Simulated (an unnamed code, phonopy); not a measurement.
# BeS: optical frequency at Gamma without the LO-TO term against V/V0, fitted and tested on a withheld row

The database entry behind the starting cell differs from later determinations by our own check (0.1 to 0.3 % short, probably kX units), so it need not match the best structure at ambient conditions.

System: BeS, 1 Be and 1 S in the cell, space group F-43m. Cell as run: a = 3.392, b = 3.392, c = 3.392 Å, angles 60.0, 60.0, 60.0°, 2 atoms. From the study “BeS (F-43m): a volume series of phonon spectra”.

Method: DFT LDA, scalar-relativistic, plane waves, PAW (unnamed code). Settings shared by all rows: cutoff 420 eV.

Results; the value marked ? is withheld:

```csv
V/V0,optical frequency at Gamma without the LO-TO term (cm⁻¹)
0.97,618.90
0.985,605.73
1,592.90
1.015,?
1.03,568.20
1.05,552.41
```

Q: Fit the rows given and predict the optical frequency at Gamma without the LO-TO term at V/V0 = 1.015.

**Law.** A mode with a constant Grüneisen parameter γ obeys ln ω = const − γ ln V, a straight line in u = ln(V/1.015). In symbols, ln ω = c0 + c1 u, with optical frequency at Gamma without the LO-TO term in cm⁻¹.

**Fit.** Least squares on 5 rows: the means are -0.0083334 for u and 6.37522 for ln ω; the sums about the means are Sxx = 0.00419557 and Sxy = -0.00601532. So c1 = Sxy/Sxx = -1.4337 and c0 = 6.37522 − c1 × (-0.0083334) = 6.36327.

```csv
V/V0,u,ln ω,computed,fit,computed − fit
0.97,-0.045348,6.4279,618.90,619.112,-0.212
0.985,-0.030002,6.4064,605.73,605.639,0.091
1,-0.014889,6.3850,592.90,592.657,0.243
1.03,0.01467,6.3425,568.20,568.066,0.134
1.05,0.033902,6.3143,552.41,552.617,-0.207
```

The slope gives γ = −c1 = 1.43: the frequency falls as the cell expands.

**Prediction.** At V/V0 = 1.015, u = 0, the fit gives ln ω = 6.3633, so the law predicts 580.140 cm⁻¹. The computed value is 580.40 cm⁻¹, 0.260 above the prediction (under 0.1 % of it). The row lies between fitted rows, so this is an interpolation.

Wall times in the study that this comes from, which may hold more runs than are used here (unnamed code, LDA, BeS, 2 atoms, cutoff 420 eV), all on 4 threads of Arm Neoverse V2, shared host:

| run | k-mesh | q-mesh | runs | wall time |
| --- | --- | --- | --- | --- |
| SCF | 6×6×6 | – | 1 | 0.78 s |
| cell relaxation | 8×8×8 | – | 2 | 0.55 to 1.2 s each |
| DFPT phonons | 8×8×8 | 4×4×4 | 6 | 17 to 18 s each |
| SCF | 8×8×8 | – | 5 | 0.29 to 0.75 s each |

[Logs are printed without paths, hosts, clocks, repeated set-up lines and the standing remarks that a program may print on its own settings, such as how far it seeks lower states.]

[Hosts, paths, dates, database ids (printed as entryN), source tags and the programs' standing remarks are cut or masked in the printed files.]

[A step with changed settings may run another functional than the one named; its input shows which.]
